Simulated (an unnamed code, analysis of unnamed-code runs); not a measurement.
**LiBr (Fm-3m):V_Li (0), patterns of moments**

Aim: which arrangement of moments on the neighbours of V_Li in LiBr (Fm-3m) lies lowest at charge 0? Model: a cell of 54 host atoms with 1 Li taken out, one relaxed structure.

Main program and level: unnamed code; plane-wave PAW DFT, PBE; single point of a defect supercell from a chosen pattern of moments, total moment held.

## Step 1: Set-up

The cell holds 53 atoms: 26 Li and 27 Br. Its edges and angles: a = 11.686 Å, b = 11.686 Å, c = 11.686 Å, α = 60.0°, β = 60.0°, γ = 60.0°. It derives from LiBr (space group Fm-3m). Nearest the centre at fractional (0.667, 0.667, 0.333): Br32 at 2.84 Å, Br44 at 2.84 Å, Br28 at 2.84 Å, Br50 at 2.85 Å, Br46 at 2.85 Å, Br34 at 2.85 Å, Li37 at 3.82 Å, Li13 at 3.82 Å.

The cell's shortest repeat is 11.7 Å.

## Step 2: The first start

Dangling bonds can carry their moments parallel or opposed, and an SCF tends to stay where it starts, so several patterns are tried without symmetry.

Starting moments of +1, −1 or 0 μB sit on Br32, Br44, Br28 and Br50; their sum is held.

The input, signs.q0_M1.pbe.0/input.yaml:

```yaml
crystal:
  lattice:
    - [0.0, 8.26332067, 8.26332067]
    - [8.26332067, 0.0, 8.26332067]
    - [8.26332067, 8.26332067, 0.0]
  atoms:
    - { symbol: Li, position: [-0.00097969746, -0.00139274683, 0.0011854477] }
    - { symbol: Br, position: [0.1664419114, 0.16652907284, 0.16816443327] }
    - { symbol: Li, position: [0.00039618318, 0.00053711312, 0.33179137691] }
    - { symbol: Br, position: [0.16659994974, 0.16723809933, 0.49938368566] }
    - { symbol: Li, position: [0.00126303157, 0.00043277013, 0.66732012197] }
    - { symbol: Br, position: [0.16656967542, 0.16663963995, 0.83394810716] }
    - { symbol: Li, position: [-0.00196291669, 0.33352619747, 0.00210317973] }
    - { symbol: Br, position: [0.16641833016, 0.5001990192, 0.16722484028] }
    - { symbol: Li, position: [-0.00590233251, 0.33983412638, 0.33371317987] }
    - { symbol: Br, position: [0.16650026209, 0.50097853726, 0.49990579627] }
    - { symbol: Li, position: [-0.00152851081, 0.33440383939, 0.66586890354] }
    - { symbol: Br, position: [0.16662597449, 0.5005669483, 0.83408001419] }
    - { symbol: Li, position: [-0.00657415449, 0.66713623061, 0.00639368858] }
    - { symbol: Br, position: [0.16637677342, 0.8328349049, 0.16806469355] }
    - { symbol: Li, position: [-0.00575469043, 0.66713980069, 0.33312616087] }
    - { symbol: Br, position: [0.16667194347, 0.83350902338, 0.50049285122] }
    - { symbol: Li, position: [0.00043627526, 0.66467495617, 0.6684759859] }
    - { symbol: Br, position: [0.16685365411, 0.83264403772, 0.83355711391] }
    - { symbol: Li, position: [0.33390598546, -0.00192227938, 0.00240278195] }
    - { symbol: Br, position: [0.4994565849, 0.16684221483, 0.16691867774] }
    - { symbol: Li, position: [0.33965296464, -0.00619399884, 0.33415282056] }
    - { symbol: Br, position: [0.50052094996, 0.16690083961, 0.49972636614] }
    - { symbol: Li, position: [0.33486681635, -0.00122454031, 0.66581078863] }
    - { symbol: Br, position: [0.50053981115, 0.16670115677, 0.83371623113] }
    - { symbol: Li, position: [0.33286266862, 0.33199046935, -0.00025309515] }
    - { symbol: Br, position: [0.49977552755, 0.50011231406, 0.16739244741] }
    - { symbol: Li, position: [0.33197430491, 0.33285599241, 0.33593559494] }
    - { symbol: Br, position: [0.4941796091, 0.49492066629, 0.50604901035], spin: 1.0 }
    - { symbol: Li, position: [0.33370758479, 0.33367916062, 0.66668794017] }
    - { symbol: Br, position: [0.50018419577, 0.49984046498, 0.83350730681] }
    - { symbol: Li, position: [0.33257444317, 0.66879307991, -0.00015264525] }
    - { symbol: Br, position: [0.49452582766, 0.83887148663, 0.16154601356], spin: 0.0 }
    - { symbol: Li, position: [0.33848464411, 0.666842999, 0.33352669944] }
    - { symbol: Br, position: [0.49438804869, 0.83926594547, 0.50586738399] }
    - { symbol: Li, position: [0.33934219501, 0.66741563892, 0.6609798105] }
    - { symbol: Br, position: [0.5009812411, 0.83225684906, 0.83393636633] }
    - { symbol: Li, position: [0.66696997796, -0.00665550047, 0.00699056492] }
    - { symbol: Br, position: [0.83196866178, 0.16704011763, 0.16804298345] }
    - { symbol: Li, position: [0.66717482373, -0.00569486908, 0.33349683801] }
    - { symbol: Br, position: [0.83296309408, 0.1671023575, 0.50064647258] }
    - { symbol: Li, position: [0.66421683619, 0.00078652465, 0.66821154653] }
    - { symbol: Br, position: [0.83258768715, 0.16661489831, 0.83384845953] }
    - { symbol: Li, position: [0.66861302896, 0.33264729856, -0.00105803516] }
    - { symbol: Br, position: [0.83883959992, 0.49442368232, 0.16160709315], spin: 1.0 }
    - { symbol: Li, position: [0.66707708047, 0.33846895502, 0.33341435171] }
    - { symbol: Br, position: [0.83888684951, 0.49468943955, 0.50575488647] }
    - { symbol: Li, position: [0.66676430969, 0.33996012521, 0.66112067781] }
    - { symbol: Br, position: [0.83236585477, 0.50090235341, 0.8338608005] }
    - { symbol: Li, position: [0.66625082532, 0.66741702854, 0.00618867889] }
    - { symbol: Br, position: [0.83865495951, 0.83921213311, 0.16150518953], spin: -1.0 }
    - { symbol: Br, position: [0.83337138428, 0.83329037071, 0.50034851291] }
    - { symbol: Li, position: [0.66591538972, 0.66694126192, 0.66144873457] }
    - { symbol: Br, position: [0.8331700235, 0.83311845363, 0.83397559945] }
  host:
    repeats: [3, 3, 3]
    atoms:
      - { symbol: Li, position: [0.0, 0.0, 0.0] }
      - { symbol: Br, position: [0.5, 0.5, 0.5] }
  symmetry: { detect: false }
basis:
  ecutwfc: 420
  xc_grid: 2
hamiltonian:
  xc: pbe
kpoints:
  mp_grid: { grid: [1, 1, 1] }
magnetization:
  spin_polarized: true
  initial_magnetization: 1
  spin_locking: { lock_magnetization: hard }
scf:
  occupations: { method: fermi_dirac, width: 0.01 }
  max_iter: 80
  lower_state_search: "off"
output:
  forces: true
```

Run with:

```bash
$ dft run input.yaml --threads 4 --pin off --max-ram 7536MiB --backend cpu --events-out ev --progress --plain --runs-dir out
```

Numbers of over 12 decimals in the logs are rounded to 6 here.

Log:

```text
[... repeated set-up lines and file paths are left out, and long positions are rounded to six places ...]
Engine: dft, aarch64-unknown-linux-gnu
Pseudopotentials: kind: paw
Pseudopotential: Li, paw, valence charge 3, recommended cutoff 420 eV (normal), Li.paw
Pseudopotential: Br, paw, valence charge 7, recommended cutoff 420 eV (normal), Br.paw
Functional definition: PBE
  parameter kappa = 0.804
  parameter beta = 0.066725
  exchange = pbe_x(kappa = kappa, mu = beta*pi^2/3)
  correlation = pbe_c(beta = beta)
Crystal: 53 atoms, lattice volume = 1128.480 Å³
Basis set: ecut = 420 eV, 22123 PW (Γ), exchange–correlation on 160×160×160 points (8 copies of the dense FFT grid, shifted against one another)
Bands: 187, of which v1, the nominal top of the filled ones, is band 134 counted from 1 (133 counted from 0)
Symmetry: 1 space group operations
k-points: 1
Non-local potential: Li, projectors of the file, l = 0: 3, l = 1: 2, l = 2: 1
Non-local potential: Br, projectors of the file, l = 0: 2, l = 1: 2, l = 2: 2
PAW form: soft (Blöchl's): semilocal exchange-correlation on the pseudo side does not see the compensation charge
PAW one-centre angular grid: Li, 110 points (default); XC on 64 Gauss nodes
PAW one-centre angular grid: Br, 110 points (default); XC on 64 Gauss nodes
Initial density: superposition of atomic densities (chi_scale 0.1, normalization cell, long waves kept (reshape's long-wave potential 0.09 eV rms))
Starting moments: Σ|m| = 3 μB on 3 of 53 sites
Initial wavefunctions: pseudopotential atomic-orbital guess
Functional: x = pbe(κ = 0.804, μ = 0.219515), c = pbe(β = 0.066725)
iter 1 solved again at ethr=2.34e-3 eV; its pass at ethr=3.10e-3 eV (dr2=6.26e0 eV) is discarded
SCF iter   1: F=—  HF=-80546.081873 eV  |F-HF|=—  |Δ(HF+E_count)|=         —  Δρ=1.31e-2 (↑1.31e-2 ↓1.26e-2)  dr2=6.29e0  dr2_m=3.47e-1  M=1.000 μB ∫|m|=1.192 μB  β_m=0.30  ethr=2.34e-3  ⟨swp⟩=19.0  Hψ=4788  notcnv=0
preconditioner: auto → Resta (q_TF=auto, 2.146 Å⁻¹)  ε∞=3.1  [insulator: Δε(μ)=0.092 eV  Ē_g=11.290 eV  σ=0.010 eV  W_gap=0.98  n_scr=168 (ndim 8)  ℏωp=16.2 eV  f_vac=0.001  D(μ)=1.99/eV (n_scr^D=0)  ε∞_Penn≈3.1]
spin=Collinear: Resta preconditioning applied to the charge; magnetization (m = ρ↑ − ρ↓) channel mixes plain (no charge-response kernel on spin).
SCF iter   2: F=—  HF=-80545.557913 eV  |F-HF|=—  |Δ(HF+E_count)|=   5.24e-1  Δρ=1.02e-2 (↑9.43e-3 ↓1.02e-2)  dr2=2.85e0  dr2_m=2.94e-1  M=1.000 μB ∫|m|=1.116 μB  β_m=0.30  ethr=2.34e-3  ⟨swp⟩=2.0  Hψ=450  notcnv=0  defer=62
SCF iter   3: F=—  HF=-80545.336576 eV  |F-HF|=—  |Δ(HF+E_count)|=   2.21e-1  Δρ=6.08e-3 (↑6.08e-3 ↓5.96e-3)  dr2=1.11e0  dr2_m=1.19e-1  M=1.000 μB ∫|m|=1.074 μB  β_m=0.30  ethr=1.07e-3  ⟨swp⟩=2.0  Hψ=392  notcnv=0  defer=85
SCF iter   4: F=—  HF=-80545.280143 eV  |F-HF|=—  |Δ(HF+E_count)|=   5.64e-2  Δρ=3.36e-3 (↑2.97e-3 ↓3.36e-3)  dr2=1.89e-1  dr2_m=8.15e-2  M=1.000 μB ∫|m|=1.058 μB  β_m=0.30  ethr=4.15e-4  ⟨swp⟩=3.0  Hψ=468  notcnv=0  defer=88
SCF iter   5: F=—  HF=-80545.315466 eV  |F-HF|=—  |Δ(HF+E_count)|=   3.53e-2  Δρ=2.68e-3 (↑2.13e-3 ↓2.68e-3)  dr2=9.04e-2  dr2_m=5.06e-2  M=1.000 μB ∫|m|=1.045 μB  β_m=0.30  ethr=7.09e-5  ⟨swp⟩=2.0  Hψ=377  notcnv=0  defer=88
SCF iter   6: F=—  HF=-80545.346924 eV  |F-HF|=—  |Δ(HF+E_count)|=   3.15e-2  Δρ=1.57e-3 (↑1.57e-3 ↓1.19e-3)  dr2=2.14e-2  dr2_m=1.72e-2  M=1.000 μB ∫|m|=1.032 μB  β_m=0.30  ethr=3.39e-5  ⟨swp⟩=3.5  Hψ=479  notcnv=0  defer=88
SCF iter   7: F=—  HF=-80545.357243 eV  |F-HF|=—  |Δ(HF+E_count)|=   1.03e-2  Δρ=1.22e-3 (↑1.15e-3 ↓1.22e-3)  dr2=6.82e-3  dr2_m=1.30e-2  M=1.000 μB ∫|m|=1.031 μB  β_m=0.30  ethr=8.03e-6  ⟨swp⟩=2.0  Hψ=314  notcnv=0  defer=88
Mixer restart at iter 7: flushing history
spin-set hold released at iteration 7 (site moments contracting): the magnetisation degrees of freedom join the quasi-Newton model from the next iteration; the mixer history was flushed
SCF iter   8: F=—  HF=-80545.364273 eV  |F-HF|=—  |Δ(HF+E_count)|=   7.03e-3  Δρ=9.09e-4 (↑8.38e-4 ↓9.09e-4)  dr2=3.77e-3  dr2_m=7.17e-3  M=1.000 μB ∫|m|=1.028 μB  β_m=0.65  ethr=2.56e-6  ⟨swp⟩=1.5  Hψ=327  notcnv=0  defer=88
SCF iter   9: F=—  HF=-80545.373437 eV  |F-HF|=—  |Δ(HF+E_count)|=   9.16e-3  Δρ=1.79e-4 (↑1.08e-4 ↓1.79e-4)  dr2=1.98e-3  dr2_m=5.18e-5  M=1.000 μB ∫|m|=1.025 μB  β_m=0.57  ethr=1.41e-6  ⟨swp⟩=2.5  Hψ=506  notcnv=0  defer=88
SCF iter  10: F=—  HF=-80545.373391 eV  |F-HF|=—  |Δ(HF+E_count)|=   4.62e-5  Δρ=1.31e-4 (↑4.70e-5 ↓1.31e-4)  dr2=8.36e-4  dr2_m=5.69e-5  M=1.000 μB ∫|m|=1.025 μB  β_m=0.50  ethr=7.43e-7  ⟨swp⟩=2.0  Hψ=415  notcnv=0  defer=88
SCF iter  11: F=—  HF=-80545.373383 eV  |F-HF|=—  |Δ(HF+E_count)|=   7.66e-6  Δρ=2.79e-5 (↑2.79e-5 ↓2.43e-5)  dr2=3.99e-5  dr2_m=2.01e-6  M=1.000 μB ∫|m|=1.025 μB  β_m=0.73  ethr=3.13e-7  ⟨swp⟩=1.5  Hψ=326  notcnv=0  defer=88
SCF iter  12: F=—  HF=-80545.374340 eV  |F-HF|=—  |Δ(HF+E_count)|=   9.57e-4  Δρ=2.44e-5 (↑8.52e-6 ↓2.44e-5)  dr2=3.09e-5  dr2_m=1.28e-6  M=1.000 μB ∫|m|=1.025 μB  β_m=0.61  ethr=1.50e-8  ⟨swp⟩=2.0  Hψ=515  notcnv=0  defer=88
SCF iter  13: F=—  HF=-80545.374342 eV  |F-HF|=—  |Δ(HF+E_count)|=   2.23e-6  Δρ=1.06e-5 (↑3.05e-6 ↓1.06e-5)  dr2=5.20e-6  dr2_m=2.87e-7  M=1.000 μB ∫|m|=1.025 μB  β_m=0.56  ethr=1.16e-8  ⟨swp⟩=2.0  Hψ=367  notcnv=0  defer=88
SCF iter  14: F=—  HF=-80545.374343 eV  |F-HF|=—  |Δ(HF+E_count)|=   4.79e-7  Δρ=2.76e-6 (↑1.70e-6 ↓2.76e-6)  dr2=3.51e-7  dr2_m=1.87e-8  M=1.000 μB ∫|m|=1.025 μB  β_m=0.62  ethr=1.95e-9  ⟨swp⟩=2.0  Hψ=328  notcnv=0  defer=88
SCF iter  15: F=-80545.374343 eV  HF=-80545.374343 eV  |F-HF|=3.80e-8  |Δ(HF+E_count)|=   3.02e-7  Δρ=8.10e-7 (↑7.56e-7 ↓8.10e-7)  dr2=4.37e-8  dr2_m=2.22e-9  M=1.000 μB ∫|m|=1.025 μB  ethr=3.75e-11  ⟨swp⟩=4.0  Hψ=961  notcnv=0
SCF 1 converged in 15 iterations: F = -80545.374343 eV  dr2 = 4.37e-8
[...]
SCF converged after 15 iterations
Stability checked in part: among states of this total moment the steps that led to this state did not find it unstable. No probe was made; neither looks for a lower state of another moment (fixed_total_moment; see scf.lower_state_search)
Magnetization: 1.0000 μB (134.0000 up, 133.0000 down)
Absolute magnetization: 1.0214 μB (∫|ρ↑−ρ↓|, with the PAW one-centre terms)
Spin contamination: 0.0001 ħ² per cell (⟨S²⟩ above its minimum at these occupations)
Per-site moments (μB) at R_I (Å): [(0.000808433, 1.089946), (0.025410, 1.131325), (0.000427381, 1.129756), [... 50 left out ...]
Free energy (F): -80545.374343 eV
Harris-Foulkes:  -80545.374343 eV  (|F-HF|=3.80e-8)
Internal energy: -80545.355197 eV  (E = F + TS)
E sigma→0 (E₀):  -80545.364770 eV
Entropy (-TS):   -0.019146 eV (-0.361 meV/atom)
Fermi energy:    1.992629 (↑ 4.424350, ↓ 1.992629) eV
--- Per-component energies (eV) ---
  E_band       = -2700.038787
  E_kinetic    = 4187.351034
  E_local      = -8485.030644  (includes V_loc(G=0)·N_el)
  E_nonlocal   = 1035.153062
  E_hartree    = 2193.599595
  E_xc         = -7440.238641
  E_vxc        = -3180.745618  (∫ρ·V_xc dr)
  E_paw        = -61204.276411  (= ΣΔE_a)
  E_vpaw       = -643.962835  (= ΣTr[D̂ρ^β])
  E_aug_tail   = 0.000106  (compensation charges beyond the density's cutoff)
  E_ewald      = -10831.913298
  E_smearing   = -0.019146  (= −TS)
  E_closure    = -0.000000  (closes the sum)
  Σ components = -80545.374343   (vs F -80545.374343, Δ=0.00e0)
--- Forces (eV/Å), atoms counted from 1 ---
  atom   1  Li     0.00198383    -0.00101371     0.00319858
  atom   2  Br     0.00182197    -0.00088863    -0.00129537
  [... 10 atoms left out ...]
  atom  13  Li    -0.00194603     0.00480710     0.00082989
  [... 7 atoms left out ...]
  atom  21  Li    -0.00106378    -0.00565817     0.00094276
  [... 6 atoms left out ...]
  atom  28  Br    -0.00432883     0.00052126    -0.00821846
  [... 3 atoms left out ...]
  atom  32  Br     0.00295965    -0.00461184    -0.00296392
  [... 1 atom left out ...]
  atom  34  Br     0.00345312     0.00274369     0.00065309
  [... 2 atoms left out ...]
  atom  37  Li     0.00341414    -0.00491175     0.00160948
  [... 6 atoms left out ...]
  atom  44  Br    -0.00286737    -0.00154851     0.00063858
  [... 1 atom left out ...]
  atom  46  Br     0.00514035     0.00383373    -0.00013227
  [... 2 atoms left out ...]
  atom  49  Li    -0.00383205     0.00348683    -0.00518703
  atom  50  Br    -0.00384032     0.00208889     0.00692524
  [... 3 atoms left out ...]
  max |Σ_I F_I| component: 1.85e-5 eV/Å
```

It took 15 s on 4 threads of Arm Neoverse V2, shared host; peak memory 1.5 GiB.

## Step 3: All starts

The runs differ in the starting moments and the total held.

```tsv
functional	start	total (μB)	E = F + TS over the lowest (eV)	Br32	Br44	Br28	Br50	∫|m| (μB)
PBE	0 1 1 -1	1	0.000	0.05	0.05	0.06	0.05	1.02
PBE	1 1 -1 0	1	0.000	0.05	0.05	0.06	0.05	1.02
PBE	1 1 0 1	3	4.890	0.08	0.09	0.09	0.08	3.00
PBE	1 0 1 1	3	4.890	0.09	0.09	0.09	0.08	3.00
PBE	0 0 1 0	1	0.000	0.05	0.05	0.06	0.05	1.02
PBE	0 1 0 0	1	0.000	0.05	0.05	0.06	0.05	1.02
```

## Step 4: Summary of results

* lowest total moment (PBE): 1 μB
* next total moment (PBE): 3 μB, 4.890 eV higher

**Reading.** Under PBE the 6 starts end in 2 distinct energies; a total of 1 μB lies lowest, 4.890 eV under 3 μB. In the lowest state the spheres of these neighbours hold 0.21 of the 1 μB, so most of the spin lies outside them or farther off. All runs stand on the structure relaxed at a total moment of 1 μB, which favours that state; relaxing each could change the order of states within some tenths of an eV. The smearing term reaches 19 meV, since levels at the Fermi energy are partly filled, so differences of that size aren't settled. Keep in mind: sampling at the zone centre alone can move energies of charged and open-shell states by tenths of an eV or more in cells of this size; PBE makes the gap too small and tends to spread out bound carriers.

[Logs are printed without paths, hosts, clocks, repeated set-up lines and the standing remarks that a program may print on its own settings, such as how far it seeks lower states.]

[Hosts, paths, dates, database ids (printed as entryN), source tags and the programs' standing remarks are cut or masked in the printed files.]

[For some hosts the program warned that the k-mesh of the response run may be too coarse for force constants and the static dielectric constant; such warnings are not shown here.]
